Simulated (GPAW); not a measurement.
# TaC: what the settings do to the optical spectrum

Aim: to see which settings the spectrum of TaC depends on, and what each costs. The cell comes from an older database entry, whose edges can differ from later determinations, mostly by under a per cent.

Method: DFT, PBE, plane-wave PAW (GPAW data sets), scalar-relativistic, RPA, optical limit, in GPAW 26.7.0.

The database entry behind the starting cell differs from later determinations by our own check (0.1 to 0.3 % short, probably kX units), so it need not match the best structure at ambient conditions.

### 1. Set-up

Symmetry: Fm-3m, No. 225, cubic system. The conventional cell has a = 4.446 Å, b = 4.446 Å, c = 4.446 Å, α = 90.00°, β = 90.00°, γ = 90.00°. Ta has 6 C at 2.22 Å nearest. Nearest to C lie 6 Ta at 2.22 Å. Farther neighbours are not listed.

### 2. Ground state

First the ground state: is it a metal or has it a gap?

This step: DFT, PBE, plane-wave PAW (GPAW data sets), scalar-relativistic, ground state (GPAW 26.7.0).

Input file gs.py:

```python
from ase import Atoms
from ase.dft.bandgap import bandgap
from gpaw import GPAW, PW, FermiDirac

atoms = Atoms(['Ta', 'C'],
              cell=[[0.000000000000, 2.223000000000, 2.223000000000],
                    [2.223000000000, 0.000000000000, 2.223000000000],
                    [2.223000000000, 2.223000000000, 0.000000000000]],
              scaled_positions=[[0.000000000000, 0.000000000000, 0.000000000000],
                                [0.500000000000, 0.500000000000, 0.500000000000]],
              pbc=[True, True, True])
atoms.calc = GPAW(mode=PW(500), xc='PBE', kpts={'size': (9, 9, 9), 'gamma': True},
                  occupations=FermiDirac(0.05), maxiter=150, txt='gs.txt')
print('energy (eV)', atoms.get_potential_energy())
print('Fermi level (eV)', atoms.calc.get_fermi_level())
print('valence electrons', atoms.calc.get_number_of_electrons())
print('gap (eV)', bandgap(atoms.calc, output=None)[0])
print('direct gap (eV)', bandgap(atoms.calc, direct=True, output=None)[0])
atoms.calc.write('gs.gpw')
```

Run with:

```sh
OMP_NUM_THREADS=1 python gs.py
```

Numbers of over 12 decimals in the logs are rounded to 6 here.

The program printed:

```text
__  _  _
 | _ |_)|_||  |
 |__||  | ||/\| - 26.7.0

Versions:
  Python: 3.12.14
  ASE:    3.29.0
  Numpy:  2.5.5
  Scipy:  1.18.1
  Libxc:  7.0.0

Input parameters:
  mode=PW(ecut=500.0),
  kpts=MonkhorstPack(size=(9, 9, 9), gamma=True),
  maxiter=150,
  occupations=Occupations(name='fermi-dirac', width=0.05, fixmagmom=False),
  xc=XC(name='PBE')

Diagonalizing LCAO Hamiltonian
Converting LCAO to pw mode

[...]
| band index |      eig [eV] | occ [0-2] |
|          0 |       -54.383 |     2.000 |
|        ... |               |           |
|          3 |       -20.848 |     2.000 |
|          4 |        -0.561 |     2.000 |
[...]
|         13 |        20.913 |     0.000 |
|         14 |        38.184 |     0.000 |

No gap
No difference between direct/indirect transitions

--- standard output ---
energy (eV) -20.249762
Fermi level (eV) 14.198942
valence electrons 17.0
gap (eV) 0.0
direct gap (eV) 0.0
[key lines of the parts left out:]
Converged in 8 steps
Free energy:     -20.255160
dipole moment: (-15.961413, -15.961413, -15.961413)  # |e|*Ang
```

Wall time 7.2 s (1 thread of Arm Neoverse V2, shared host); peak memory 0.14 GiB.

Numbers from this step:

```
energy       : -20.25 eV
Fermi energy : 14.20 eV
electrons    : 17
```

There are states at the Fermi level within the smearing, so the occupations stay smeared and the carriers get a Drude term.

### 3. Bands for the response

At the fixed density, many empty bands are solved on the mesh of the response, since the spectrum sums over them.

This step: DFT, PBE, plane-wave PAW (GPAW data sets), scalar-relativistic, bands at fixed density (GPAW 26.7.0).

Input file nscf.py:

```python
from ase.dft.bandgap import bandgap
from gpaw import GPAW, FermiDirac

calc = GPAW('gs.gpw').fixed_density(kpts={'size': (24, 24, 24), 'gamma': True}, nbands=29, convergence={'bands': 23},
                                    occupations=FermiDirac(0.05), txt='nscf.txt')
print('gap (eV)', bandgap(calc, output=None)[0])
print('direct gap (eV)', bandgap(calc, direct=True, output=None)[0])
print('top band over the Fermi level (eV)', min(calc.get_eigenvalues(kpt=k)[22] for k in range(len(calc.get_ibz_k_points()))) - calc.get_fermi_level())
calc.write('full.gpw', mode='all')
```

Run with:

```sh
OMP_NUM_THREADS=1 python nscf.py
```

The program printed:

```text
Diagonalizing LCAO Hamiltonian
Converting LCAO to pw mode
convergence criteria:
- Maximum integral of absolute [eigenst]ate change: 4e-08 eV^2 / valence electron
maximum number of iterations: 150

SCF iterations
|iter     |      energy | eigst |  dens |
|iter:   1||             | +2.79 |       |
|iter:   2||             | +0.65 |       |
|iter:   3||             | -1.33 |       |
|iter:   4||             | -3.20 |       |
|iter:   5||             | -5.13 |       |
|iter:   6||             | -6.88 |       |
|iter:   7||             | -8.00c|       |
SCF steps: 7
  __  _  _
 | _ |_)|_||  |
 |__||  | ||/\| - 26.7.0

Versions:
  Python: 3.12.14
  ASE:    3.29.0
  Numpy:  2.5.5
  Scipy:  1.18.1
  Libxc:  7.0.0

Input parameters:
  mode=PW(ecut=500.0),
  convergence={'bands': 23},
  gpts=array([18, 18, 18]),
  kpts=MonkhorstPack(size=(24, 24, 24), gamma=True),
  maxiter=150,
  nbands=29,
  occupations=Occupations(name='fermi-dirac', width=0.05, fixmagmom=False),
  parallel={},
  xc=XC(name='PBE')

--- standard output ---
gap (eV) 0.0
direct gap (eV) 0.0
top band over the Fermi level (eV) 28.691895
```

It took 97 s on 1 thread; peak memory 0.31 GiB.

### 4. Dielectric function, RPA

Transitions between filled and empty bands, summed over the zone, give the optical response, so mesh, band count and broadening shape it.

The induced potential is part of this response.

This step: DFT, PBE, plane-wave PAW (GPAW data sets), scalar-relativistic, RPA, optical limit (GPAW 26.7.0).

Input file df.py:

```python
from gpaw.response.df import DielectricFunction

df = DielectricFunction('full.gpw', frequencies={'type': 'nonlinear', 'domega0': 0.03, 'omega2': 8},
                        ecut=50,
                        eta=0.1,
                        nbands=23,
                        rate=0.05,
                        txt='df.txt')
for direction in ['x']:
    df.get_dielectric_function(xc='RPA', direction=direction, filename=f'df_{direction}.csv')
```

Run with:

```sh
OMP_NUM_THREADS=1 python df.py
```

The program printed:

```text
Using integrator: PointIntegrator
NonLinearFrequencyDescriptor(from 0.000 to 102.839 eV, 543 points)
Nonperiodic BCs:  [False False False]
Using integrator: PointIntegrator
NonLinearFrequencyDescriptor(from 0.000 to 102.839 eV, 543 points)
Nonperiodic BCs:  [False False False]
Using integrator: PointIntegrator

Calculating chi0 body with:
    Ground state adapter containing:
    Number of spins: 1
    Number of kpoints: 13824
    Number of irreducible kpoints: 413
    Number of completely occupied states: 8
    Number of partially occupied states: 11

[...]
Integral kind: spectral function wings

Calculating drude chi0 with:
    Number of frequency points:543
    Plasma frequency decay rate: 0.05 eV

    Ground state adapter containing:
    Number of spins: 1
    Number of kpoints: 13824
    Number of irreducible kpoints: 413
    Number of completely occupied states: 8
    Number of partially occupied states: 11

Symmetries of q_c:
    Direct symmetries (Uq -> q): 48
    Indirect symmetries (TUq -> q): 0
In total 48 allowed symmetries.

413 groups of equivalent kpoints. 97.012442% reduction.

Integral kind: intraband
Plasma frequency:
[[7.86-0.j 0.  +0.j 0.  +0.j]
 [0.  +0.j 7.86-0.j 0.  +0.j]
 [0.  +0.j 0.  +0.j 7.86-0.j]]
```

Elapsed: 26 s, on 1 thread; peak memory 0.25 GiB.

Numbers from this step:

- main peak of the optical conductivity above 1 eV, first axis: 8.810 eV

The Im ε, E ∥ x has structure finer than the step of the table below, so its rows give means over 0.5 eV, whole bins alone (the curve runs from 0.305 to 15.0 eV). Peaks (eV: height): 4.84: 15.0, 8.83: 10.00, 11.71: 5.63.

Table of Im ε, E ∥ x by photon energy; means over each step:

| photon energy (eV) | Im ε, E ∥ x |
| --- | --- |
| 1.0 | 15.7 |
| 1.5 | 9.21 |
| 2.0 | 7.70 |
| 2.5 | 5.55 |
| 3.0 | 5.50 |
| 3.5 | 6.42 |
| 4.0 | 8.36 |
| 4.5 | 13.4 |
| 5.0 | 13.3 |
| 5.5 | 10.9 |
| 6.0 | 8.96 |
| 6.5 | 8.35 |
| 7.0 | 8.74 |
| 7.5 | 7.17 |
| 8.0 | 6.14 |
| 8.5 | 7.34 |
| 9.0 | 7.70 |
| 9.5 | 4.51 |
| 10.0 | 5.23 |
| 10.5 | 4.77 |
| 11.0 | 3.98 |
| 11.5 | 4.87 |
| 12.0 | 4.92 |
| 12.5 | 3.93 |
| 13.0 | 2.85 |
| 13.5 | 2.36 |
| 14.0 | 1.84 |
| 14.5 | 1.77 |

### 5. Local-field cutoff, 15 eV

The size of the dielectric matrix is changed.

df.py: that of step 4 with these lines changed.

```diff
@@ -3,3 +3,3 @@
 df = DielectricFunction('full.gpw', frequencies={'type': 'nonlinear', 'domega0': 0.03, 'omega2': 8},
-                        ecut=50,
+                        ecut=15,
                         eta=0.1,
```

Run with:

```sh
OMP_NUM_THREADS=1 python df.py
```

The program printed:

```text
Using integrator: PointIntegrator
NonLinearFrequencyDescriptor(from 0.000 to 102.839 eV, 543 points)
Nonperiodic BCs:  [False False False]
Using integrator: PointIntegrator
NonLinearFrequencyDescriptor(from 0.000 to 102.839 eV, 543 points)
Nonperiodic BCs:  [False False False]
Using integrator: PointIntegrator

Calculating chi0 body with:
    Ground state adapter containing:
    Number of spins: 1
    Number of kpoints: 13824
    Number of irreducible kpoints: 413
    Number of completely occupied states: 8
    Number of partially occupied states: 11

[...]
Integral kind: spectral function wings

Calculating drude chi0 with:
    Number of frequency points:543
    Plasma frequency decay rate: 0.05 eV

    Ground state adapter containing:
    Number of spins: 1
    Number of kpoints: 13824
    Number of irreducible kpoints: 413
    Number of completely occupied states: 8
    Number of partially occupied states: 11

Symmetries of q_c:
    Direct symmetries (Uq -> q): 48
    Indirect symmetries (TUq -> q): 0
In total 48 allowed symmetries.

413 groups of equivalent kpoints. 97.012442% reduction.

Integral kind: intraband
Plasma frequency:
[[7.86-0.j 0.  +0.j 0.  +0.j]
 [0.  +0.j 7.86-0.j 0.  +0.j]
 [0.  +0.j 0.  +0.j 7.86-0.j]]
```

It took 25 s on 1 thread; peak memory 0.24 GiB.

Numbers from this step:

| Property | Result |
| --- | --- |
| main peak of the optical conductivity above 1 eV, first axis | 8.805 eV |

The local-field cutoff is low, so local fields may not be converged.

The Im ε has structure finer than the step of the table below, so its rows give means over 0.5 eV, whole bins alone (the curve runs from 0.305 to 15.0 eV). Peaks (eV: height): base run 4.84: 15.0, 8.83: 10.00, 11.71: 5.63; local-field cutoff, 15 eV 4.84: 14.9, 8.83: 9.78, 11.71: 5.54.

The runs together. Table of Im ε by photon energy; means over each step:

| photon energy (eV) | base run | local-field cutoff, 15 eV |
| --- | --- | --- |
| 1.0 | 15.7 | 15.7 |
| 1.5 | 9.21 | 9.20 |
| 2.0 | 7.70 | 7.68 |
| 2.5 | 5.55 | 5.54 |
| 3.0 | 5.50 | 5.51 |
| 3.5 | 6.42 | 6.47 |
| 4.0 | 8.36 | 8.48 |
| 4.5 | 13.4 | 13.5 |
| 5.0 | 13.3 | 13.2 |
| 5.5 | 10.9 | 10.7 |
| 6.0 | 8.96 | 8.88 |
| 6.5 | 8.35 | 8.31 |
| 7.0 | 8.74 | 8.70 |
| 7.5 | 7.17 | 7.18 |
| 8.0 | 6.14 | 6.14 |
| 8.5 | 7.34 | 7.27 |
| 9.0 | 7.70 | 7.48 |
| 9.5 | 4.51 | 4.36 |
| 10.0 | 5.23 | 5.05 |
| 10.5 | 4.77 | 4.57 |
| 11.0 | 3.98 | 3.82 |
| 11.5 | 4.87 | 4.76 |
| 12.0 | 4.92 | 4.97 |
| 12.5 | 3.93 | 4.08 |
| 13.0 | 2.85 | 3.03 |
| 13.5 | 2.36 | 2.55 |
| 14.0 | 1.84 | 2.07 |
| 14.5 | 1.77 | 2.05 |

The conductivity's main peak above 1 eV stays at 8.81 eV, at about the same cost with the bands' step included (this step alone took 25 s, against 26 s).

### 6. Fewer bands

Transitions reach only as high as the empty bands summed, and the bands left out also lower the static response.

df.py: that of step 5 with these lines changed.

```diff
@@ -3,5 +3,5 @@
 df = DielectricFunction('full.gpw', frequencies={'type': 'nonlinear', 'domega0': 0.03, 'omega2': 8},
-                        ecut=15,
+                        ecut=50,
                         eta=0.1,
-                        nbands=23,
+                        nbands=13,
                         rate=0.05,
```

Run with:

```sh
OMP_NUM_THREADS=1 python df.py
```

The program printed:

```text
Using integrator: PointIntegrator
NonLinearFrequencyDescriptor(from 0.000 to 78.754 eV, 518 points)
Nonperiodic BCs:  [False False False]
Using integrator: PointIntegrator
NonLinearFrequencyDescriptor(from 0.000 to 78.754 eV, 518 points)
Nonperiodic BCs:  [False False False]
Using integrator: PointIntegrator

Calculating chi0 body with:
    Ground state adapter containing:
    Number of spins: 1
    Number of kpoints: 13824
    Number of irreducible kpoints: 413
    Number of completely occupied states: 8
    Number of partially occupied states: 11

[...]
Integral kind: spectral function wings

Calculating drude chi0 with:
    Number of frequency points:518
    Plasma frequency decay rate: 0.05 eV

    Ground state adapter containing:
    Number of spins: 1
    Number of kpoints: 13824
    Number of irreducible kpoints: 413
    Number of completely occupied states: 8
    Number of partially occupied states: 11

Symmetries of q_c:
    Direct symmetries (Uq -> q): 48
    Indirect symmetries (TUq -> q): 0
In total 48 allowed symmetries.

413 groups of equivalent kpoints. 97.012442% reduction.

Integral kind: intraband
Plasma frequency:
[[7.86-0.j 0.  +0.j 0.  +0.j]
 [0.  +0.j 7.86-0.j 0.  +0.j]
 [0.  +0.j 0.  +0.j 7.86-0.j]]
```

Elapsed: 15 s, on 1 thread; peak memory 0.25 GiB.

This step gave:

```
main peak of the optical conductivity above 1 eV, first axis : 8.808 eV
```

The runs together. Im ε against photon energy; read off at these points:

| photon energy (eV) | base run | fewer bands |
| --- | --- | --- |
| 0.50 | 63.4 | 63.4 |
| 1.00 | 13.9 | 13.9 |
| 1.50 | 8.70 | 8.70 |
| 2.00 | 8.36 | 8.35 |
| 2.50 | 5.01 | 5.01 |
| 3.00 | 5.24 | 5.24 |
| 3.50 | 6.68 | 6.68 |
| 4.00 | 8.40 | 8.39 |
| 4.50 | 13.8 | 13.9 |
| 4.84 | 15.0 | 15.1 |
| 5.00 | 13.3 | 13.4 |
| 5.50 | 10.4 | 10.5 |
| 6.00 | 8.76 | 8.79 |
| 6.50 | 8.68 | 8.68 |
| 7.00 | 8.89 | 8.81 |
| 7.50 | 7.08 | 6.98 |
| 8.00 | 6.08 | 5.97 |
| 8.50 | 6.77 | 6.62 |
| 8.83 | 10.00 | 9.80 |
| 9.00 | 7.68 | 7.52 |
| 9.50 | 4.31 | 4.10 |
| 10.00 | 5.69 | 4.73 |
| 10.50 | 4.75 | 3.79 |
| 11.00 | 4.02 | 3.31 |
| 11.50 | 4.98 | 4.45 |
| 11.71 | 5.63 | 4.99 |
| 12.00 | 4.83 | 4.37 |
| 12.50 | 3.92 | 3.35 |
| 13.00 | 2.79 | - |
| 13.50 | 2.43 | - |
| 14.00 | 1.82 | - |
| 14.50 | 1.76 | - |

The conductivity's main peak above 1 eV stays at 8.81 eV, at about the same cost with the bands' step included (this step alone took 15 s, against 26 s).

The most distinct maxima of the Im ε (base run) lie at 4.84, 8.83 and 11.71 eV, the highest at 4.84 eV. 

### 7. A changed input

In this try the input is made faulty on purpose, to show what that does.

df.py: that of step 6 with these lines changed.

```diff
@@ -3,5 +3,5 @@
 df = DielectricFunction('full.gpw', frequencies={'type': 'nonlinear', 'domega0': 0.03, 'omega2': 8},
-                        ecut=50,
+                        ecut=1,
                         eta=0.1,
-                        nbands=13,
+                        nbands=23,
                         rate=0.05,
```

Run with:

```sh
OMP_NUM_THREADS=1 python df.py
```

The program printed:

```text
Using integrator: PointIntegrator
NonLinearFrequencyDescriptor(from 0.000 to 102.839 eV, 543 points)
Nonperiodic BCs:  [False False False]
Using integrator: PointIntegrator
NonLinearFrequencyDescriptor(from 0.000 to 102.839 eV, 543 points)
Nonperiodic BCs:  [False False False]
Using integrator: PointIntegrator

Calculating chi0 body with:
    Ground state adapter containing:
    Number of spins: 1
    Number of kpoints: 13824
    Number of irreducible kpoints: 413
    Number of completely occupied states: 8
    Number of partially occupied states: 11

    Linear response parametrization:
    q_c: [0.0, 0.0, 0.0]
    Number of frequency points: 543
    Planewave cutoff: 1.0
    Number of bands: 23
    Number of planewaves: 1
    Broadening (eta): 0.1

Integrating chi0 body.

Symmetries of q_c:
    Direct symmetries (Uq -> q): 48
    Indirect symmetries (TUq -> q): 0
In total 48 allowed symmetries.

413 groups of equivalent kpoints. 97.012442% reduction.

Integral kind: spectral function

Calculating chi0 optical extensions with:
    Ground state adapter containing:
    Number of spins: 1
    Number of kpoints: 13824
    Number of irreducible kpoints: 413
    Number of completely occupied states: 8
    Number of partially occupied states: 11

    Linear response parametrization:
    Number of frequency points: 543
    Planewave cutoff: 1.0
    Number of bands: 23
    Number of planewaves: 1
    Broadening (eta): 0.1
Integrating chi0 head and wings.

Symmetries of q_c:
    Direct symmetries (Uq -> q): 48
    Indirect symmetries (TUq -> q): 0
In total 48 allowed symmetries.

413 groups of equivalent kpoints. 97.012442% reduction.

Integral kind: spectral function wings

Calculating drude chi0 with:
    Number of frequency points:543
    Plasma frequency decay rate: 0.05 eV

    Ground state adapter containing:
    Number of spins: 1
    Number of kpoints: 13824
    Number of irreducible kpoints: 413
    Number of completely occupied states: 8
    Number of partially occupied states: 11

Symmetries of q_c:
    Direct symmetries (Uq -> q): 48
    Indirect symmetries (TUq -> q): 0
In total 48 allowed symmetries.

413 groups of equivalent kpoints. 97.012442% reduction.

Integral kind: intraband
Plasma frequency:
[[7.86-0.j 0.  +0.j 0.  +0.j]
 [0.  +0.j 7.86-0.j 0.  +0.j]
 [0.  +0.j 0.  +0.j 7.86-0.j]]
```

Elapsed: 26 s, on 1 thread; peak memory 0.24 GiB.

The run finished. A setting was moved off its sound value on purpose, so it serves as a test and not as the result.

The fault put into the input: a local-field cutoff so low that hardly any G vector is left.

The cure is to go back to the base run's input.

The conductivity's main peak above 1 eV stays at 8.81 eV, at about the same cost with the bands' step included (this step alone took 26 s, against 26 s).

The Im ε has structure finer than the step of the table below, so its rows give means over 0.5 eV, whole bins alone (the curve runs from 0.305 to 15.0 eV). Peaks (eV: height): sound run 4.84: 15.0, 8.83: 10.00, 11.71: 5.63; this run 4.84: 14.9, 8.83: 9.78, 11.71: 5.54.

The runs together. Table of Im ε by photon energy; means over each step:

| photon energy (eV) | sound run | this run |
| --- | --- | --- |
| 1.0 | 15.7 | 15.7 |
| 1.5 | 9.21 | 9.20 |
| 2.0 | 7.70 | 7.68 |
| 2.5 | 5.55 | 5.54 |
| 3.0 | 5.50 | 5.51 |
| 3.5 | 6.42 | 6.47 |
| 4.0 | 8.36 | 8.48 |
| 4.5 | 13.4 | 13.5 |
| 5.0 | 13.3 | 13.2 |
| 5.5 | 10.9 | 10.7 |
| 6.0 | 8.96 | 8.88 |
| 6.5 | 8.35 | 8.31 |
| 7.0 | 8.74 | 8.70 |
| 7.5 | 7.17 | 7.18 |
| 8.0 | 6.14 | 6.14 |
| 8.5 | 7.34 | 7.27 |
| 9.0 | 7.70 | 7.48 |
| 9.5 | 4.51 | 4.36 |
| 10.0 | 5.23 | 5.05 |
| 10.5 | 4.77 | 4.57 |
| 11.0 | 3.98 | 3.82 |
| 11.5 | 4.87 | 4.76 |
| 12.0 | 4.92 | 4.97 |
| 12.5 | 3.93 | 4.08 |
| 13.0 | 2.85 | 3.03 |
| 13.5 | 2.36 | 2.55 |
| 14.0 | 1.84 | 2.07 |
| 14.5 | 1.77 | 2.05 |

(Part 1 of 2 ends here.)

[Machine, clock and banner lines and Python warnings are left out of the logs.]

[Logs are printed without paths, hosts, clocks, repeated set-up lines and the standing remarks that a program may print on its own settings, such as how far it seeks lower states.]

[Hosts, paths, dates, database ids (printed as entryN), source tags and the programs' standing remarks are cut or masked in the printed files.]
